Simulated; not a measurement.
# Quasiparticle gap of SiS2 (layers cut from the bulk crystal), part 2 of 2

Aim: the quasiparticle gap of SiS2 (layers cut from the bulk crystal), starting from PBE.

PBE, then G0W0 on it, plane waves, PAW. Known limits of the many-body steps: not at the basis limit; coarse mesh for a sheet.

So far. Step 3 (The PBE band structure): The gap is indirect, with the least direct gap 0.19 eV higher.

**4. G0W0 on the 2×2×1 mesh**

G0W0 replaces the xc potential by the self-energy, built once from these orbitals. Only a window of levels is corrected, while the sums run over the empty bands that the input names. This step takes PAW set soft_1 files.

This step: G0W0 on PBE, plane waves, PAW; PAW set soft_1.

The input, input.yaml:

```yaml
crystal:
  lattice:
    - [7.6832864117, 0.0, 0.0]
    - [0.0, 5.8594174778, 0.0]
    - [0.0, 0.0, 29.5]
  atoms:
    - { symbol: S, position: [0.6381132461, 0.0111577225, 0.4465568586] }
    - { symbol: S, position: [0.8618867539, 0.5111577225, 0.4465568586] }
    - { symbol: S, position: [0.1117276746, 0.9868682751, 0.4538040916] }
    - { symbol: S, position: [0.3882723254, 0.4868682751, 0.4538040916] }
    - { symbol: Si, position: [0.864250612, 0.8502751784, 0.4741294159] }
    - { symbol: Si, position: [0.635749388, 0.3502751784, 0.4741294159] }
    - { symbol: Si, position: [0.364250612, 0.5209850416, 0.5258705841] }
    - { symbol: Si, position: [0.135749388, 0.0209850416, 0.5258705841] }
    - { symbol: S, position: [0.8882723254, 0.8843919449, 0.5461959084] }
    - { symbol: S, position: [0.6117276746, 0.3843919449, 0.5461959084] }
    - { symbol: S, position: [0.1381132461, 0.3601024975, 0.5534431414] }
    - { symbol: S, position: [0.3618867539, 0.8601024975, 0.5534431414] }
  periodic: [true, true, false]
kpoints:
  mp_grid: { grid: [2, 2, 1] }
hamiltonian:
  xc: pbe
  pseudopotentials: { kind: paw, paw: { folder: soft_1 } }
scf:
  occupations: { method: fixed }
  convergence: { dr2_threshold: 1.0e-10 }
gw:
  n_empty_bands: 910
  ecut_chi: 45.0
  qp_bands: [v4, c4]
  qp_kpoints: band_edges
  screening: { model: contour_deformation }
```

The run is started by

```sh
dft run input.yaml --threads 4 --pin off --max-ram 17510MiB --backend cpu --events-out ev --progress --plain --runs-dir out
```

Numbers of over 12 decimals in the logs are rounded to 6 here.

The program printed:

```text
[...]
Crystal: 12 atoms, lattice volume = 1328.078 Å³
Basis set: ecut = 420 eV, 25893 PW (Γ)
Bands: 44, of which v1, the nominal top of the filled ones, is band 32 counted from 1 (31 counted from 0)
Symmetry: 4 space group operations
[...]
k-points: 4
[...]
SCF iter   1: F=—  HF=-9769.321732 eV  |F-HF|=—  |Δ(HF+E_count)|=         —  Δρ=2.02e-2  dr2=5.99e0  ethr=3.10e-3  ⟨swp⟩=8.0  Hψ=1042  notcnv=0  defer=35
[...]
SCF iter  11: F=-9767.533089 eV  HF=-9767.533089 eV  |F-HF|=6.55e-11  |Δ(HF+E_count)|=   2.53e-9  Δρ=4.89e-8  dr2=2.96e-11  ethr=1.00e-12  ⟨swp⟩=26.8  Hψ=1644  notcnv=0
SCF 1 converged in 11 iterations: F = -9767.533089 eV  dr2 = 2.96e-11
[...]
WARN: eigensolver did not converge (k=3): 2 band(s) unlocked after 6 eigensolves, warm-restarted (20 sweeps on the last) at ethr=9.51e-12 eV (storage-precision floor; scheduled 1.00e-12 eV) (lowest unlocked band 945, counted from 0; max residual 1.08e-3 eV among the unlocked bands, 1.08e-3 eV over every band; other slots of this pass that fall short are told together in one closing line; warning suppressed until the next SCF loop or pass starts)
G₀W₀ screening: q 1/4
[... further progress lines ...]
SCF converged after 11 iterations
Free energy (F): -9767.533089 eV
[...]
Internal energy: -9767.533089 eV  (E = F + TS)
E sigma→0 (E₀):  -9767.533089 eV
Fermi energy:    -6.519902 eV
[...]
--- Band table (eV) ---
  k-point 0: bands = [... 28 lower, -6.8120, -6.7855, -6.7262, -6.5756, -3.0264, -2.7590, -2.4187, -2.2666, ... 8 higher]
  k-point 1: bands = [... 28 lower, -6.7429, -6.7429, -6.6746, -6.6746, -3.1763, -3.1763, -2.6222, -2.6222, ... 8 higher]
  k-point 2: bands = [... 28 lower, -7.0830, -7.0830, -6.7715, -6.7715, -2.5407, -2.5407, -2.1011, -2.1011, ... 8 higher]
  k-point 3: bands = [... 28 lower, -6.8501, -6.8501, -6.5199, -6.5199, -2.4768, -2.4768, -2.3383, -2.3383, ... 8 higher]
  ° read free of the cell's end (the report's vacuum.weakly_bound_levels)
--- G₀W₀: contour deformation, 5 samples at zero and on the imaginary axis and 1 off it, 4 q-points, 910 empty bands' worth ---
  eigenvalues of the whole cell's RPA ε∞ on this k-mesh (on a slab, of 1 + 4πα/V) = 1.1486, 1.7305, 1.8596; static W/v taken at q = 0 is 0.685944
  band pass: the eigensolver left bands unlocked in 1 slot; of largest residual, k=3: 1 band unlocked, the lowest band 946 (counted from 1), max residual 1.08e-3 eV over all its bands; `*` marks the rows of those k-points, and any row can be off: every row's sums read bands of every k-point
  gw.qp_kpoints: band_edges: 4 of 4 stored k-points solved, in 1 pass; an edge of the gap read off the rows below is read off those points alone
    ik  band        ε_KS         Σx   Σc(E_QP)       V_xc       Z   E_QP_lin       E_QP  E_QP is
     0    29     -6.8120   -17.9812     2.2915   -14.8283  0.7689    -7.6866    -7.6733  root
     0    30     -6.7855   -17.7173     2.3431   -14.4696  0.7672    -7.7054    -7.6902  root
     0    31     -6.7262   -18.2196     2.1303   -15.3223  0.7740    -7.5028    -7.4932  root
     0    32     -6.5756   -18.0383     2.3050   -14.8778  0.7688    -7.4441    -7.4310  root
     0    33     -3.0264    -7.3950    -3.2206   -11.8537  0.7999    -1.7645    -1.7883  root
     0    34     -2.7590    -7.3554    -3.1684   -11.7411  0.7993    -1.5188    -1.5418  root
     0    35     -2.4187    -8.7984    -3.4293   -13.6629  0.7923    -0.9475    -0.9834  root
     0    36     -2.2666    -8.5170    -3.3989   -13.2176  0.8022    -0.9372    -0.9649  root
     1    29     -6.7429   -17.8751     2.3505   -14.6415  0.7678    -7.6403    -7.6260  root
     1    30     -6.7429   -17.8751     2.3505   -14.6415  0.7678    -7.6403    -7.6260  root
     1    31     -6.6746   -17.9891     2.3069   -14.8206  0.7680    -7.5496    -7.5362  root
     1    32     -6.6746   -17.9891     2.3069   -14.8206  0.7680    -7.5496    -7.5362  root
     1    33     -3.1763    -7.4778    -3.2941   -12.0020  0.8000    -1.9235    -1.9463  root
     1    34     -3.1763    -7.4778    -3.2941   -12.0020  0.8000    -1.9235    -1.9463  root
     1    35     -2.6222    -8.4416    -3.2527   -13.0782  0.7952    -1.2061    -1.2383  root
     1    36     -2.6222    -8.4416    -3.2527   -13.0782  0.7952    -1.2061    -1.2383  root
     2    29     -7.0830   -17.6953     2.3015   -14.5141  0.7673    -7.9770    -7.9625  root
     2    30     -7.0830   -17.6953     2.3015   -14.5141  0.7673    -7.9770    -7.9625  root
     2    31     -6.7715   -17.6412     2.3288   -14.4151  0.7668    -7.6837    -7.6686  root
     2    32     -6.7715   -17.6412     2.3288   -14.4151  0.7668    -7.6837    -7.6686  root
     2    33     -2.5407    -7.8026    -3.3411   -12.4635  0.7950    -1.1916    -1.2210  root
     2    34     -2.5407    -7.8026    -3.3411   -12.4635  0.7950    -1.1916    -1.2210  root
     2    35     -2.1011    -8.9375    -3.4594   -13.8610  0.7886    -0.5975    -0.6370  root
     2    36     -2.1011    -8.9375    -3.4594   -13.8610  0.7886    -0.5975    -0.6370  root
     3    29     -6.8501   -17.8566     2.3097   -14.6752  0.7686    -7.7355    -7.7217  root *
     3    30     -6.8501   -17.8566     2.3097   -14.6752  0.7686    -7.7355    -7.7217  root *
     3    31     -6.5199   -17.9915     2.3083   -14.8204  0.7689    -7.3959    -7.3827  root *
     3    32     -6.5199   -17.9915     2.3083   -14.8204  0.7689    -7.3959    -7.3827  root *
     3    33     -2.4768    -8.6248    -3.3252   -13.3881  0.7926    -1.0021    -1.0385  root *
     3    34     -2.4768    -8.6248    -3.3252   -13.3881  0.7926    -1.0021    -1.0385  root *
     3    35     -2.3383    -8.1382    -3.5023   -13.0160  0.7928    -0.9300    -0.9629  root *
     3    36     -2.3383    -8.1382    -3.5023   -13.0160  0.7928    -0.9300    -0.9629  root *
```

The job ended after 9.9 min (4 threads of Arm Neoverse V1, shared host; peak memory 12 GiB; 39 min of CPU time).

Numbers from this step:

| Item | Value |
| --- | --- |
| bands summed | 942 |
| plane waves in the screening matrix | 923 |
| q-points in the mesh | 4 |
| G0W0 gap on the mesh | 5.436 eV |
| k of the valence top | -0.5, -0.5, 0 |
| k of the conduction bottom | 0, -0.5, 0 |
| starting gap on the mesh | 3.344 eV |
| Z at the valence top | 0.7689 |
| Z at the conduction bottom | 0.8000 |
| least direct G0W0 gap on the computed points | 5.590 eV |

The gap on the mesh goes from 3.34 eV to 5.44 eV, a correction of +2.09 eV. Between the two edge states, bare exchange in place of the xc potential would open the gap by 7.70 eV, and correlation takes back 5.60 eV. The start differs from the 3.29 eV found before because this mesh misses an edge.

Limits: finite bands, cutoff and mesh; coarse mesh for a sheet. v1 is the top filled band, c1 the lowest empty one. Levels before and after the correction, in eV, zero at the valence-band top of each column:

|  | conduction bottom | valence top |
| --- | --- | --- |
| Kohn-Sham | 3.34 | 0.00 |
| G0W0 | 5.44 | 0.00 |

|  | level | occupation | energy (eV) |
| --- | --- | --- | --- |
| Kohn-Sham | (0 -0.5 0) v3 | 2 | -0.223 |
| Kohn-Sham | (0 -0.5 0) v2-v1 | 2 | -0.155 |
| Kohn-Sham | (0 -0.5 0) c1-c2 | 0 | 3.344 |
| Kohn-Sham | (0 -0.5 0) c3 | 0 | 3.898 |
| Kohn-Sham | (-0.5 -0.5 0) v3 | 2 | -0.330 |
| Kohn-Sham | (-0.5 -0.5 0) v2-v1 | 2 | 0.000 |
| Kohn-Sham | (-0.5 -0.5 0) c1-c2 | 0 | 4.043 |
| Kohn-Sham | (-0.5 -0.5 0) c3 | 0 | 4.182 |
| G0W0 | (0 -0.5 0) v3 | 2 | -0.243 |
| G0W0 | (0 -0.5 0) v2-v1 | 2 | -0.154 |
| G0W0 | (0 -0.5 0) c1-c2 | 0 | 5.436 |
| G0W0 | (0 -0.5 0) c3 | 0 | 6.144 |
| G0W0 | (-0.5 -0.5 0) v3 | 2 | -0.339 |
| G0W0 | (-0.5 -0.5 0) v2-v1 | 2 | 0.000 |
| G0W0 | (-0.5 -0.5 0) c1-c2 | 0 | 6.344 |
| G0W0 | (-0.5 -0.5 0) c3 | 0 | 6.420 |

The parts of the quasiparticle energy at the two band edges (eV; QP = start + Σx + Σc − Vxc):

| run | edge | start | Σx | Σc | Vxc | Z | QP |
| --- | --- | --- | --- | --- | --- | --- | --- |
| G0W0 | valence top | -6.52 | -17.99 | 2.31 | -14.82 | 0.77 | -7.38 |
| G0W0 | conduction bottom | -3.18 | -7.48 | -3.29 | -12.00 | 0.80 | -1.95 |

The mesh misses an edge: the PBE gap is 3.34 eV on it and 3.29 eV over path and its own mesh together. Taking the shift of +2.09 eV as rigid gives 5.38 eV for the zone.

**5. Outcome**

```json
{
  "PBE gap": "3.29 eV, indirect",
  "G0W0 gap on the mesh": "5.44 eV, from k = (-0.500, -0.500, 0.000) to k = (0.000, -0.500, 0.000)",
  "G0W0 gap over the zone (rigid shift)": "5.38 eV",
  "GW settings": "2×2×1 mesh, 910 empty bands, screening to 45 eV, PAW set soft_1 files",
  "known limits": "not at the basis limit; coarse mesh for a sheet"
}
```

What this shows: The correction moves the gap on the mesh from 3.34 eV to 5.44 eV (+2.09 eV): the valence edge shifts by −0.86 eV and the conduction edge by +1.23 eV on the run's own scale; in a sheet such absolute shifts are far from their band limit. Z is 0.77 and 0.80 at the edges, as usual for well-defined quasiparticles. The GW step took 9.9 min, about 20 times the 30 s of the PBE step. The run is at finite bands, cutoff and mesh; with a second rung (455 bands and 27 eV gave 5.45 eV, 942 bands and 45 eV 5.44 eV), a line in one over the bands estimates the limit at 5.43 eV on this mesh. Mesh or cutoff lie under what a gap needs, so these runs test behaviour and cost; their gaps are not to be quoted. The mesh in the plane is coarse for a sheet; gap and any exciton binding can still move on denser ones.

[Paths, hosts, dates, memory and timing lines, banners, echoed tables and standing remarks are left out of the program output.]

[Logs are printed without paths, hosts, clocks, repeated set-up lines and the standing remarks that a program may print on its own settings, such as how far it seeks lower states.]

[Runs of the session that timed out or met a known fault of the program may be left out.]

[Cells called generated may have been cut or substituted from an entry of the Crystallography Open Database or the Materials Project.]

[Hosts, paths, dates, database ids (printed as entryN), source tags and the programs' standing remarks are cut or masked in the printed files.]
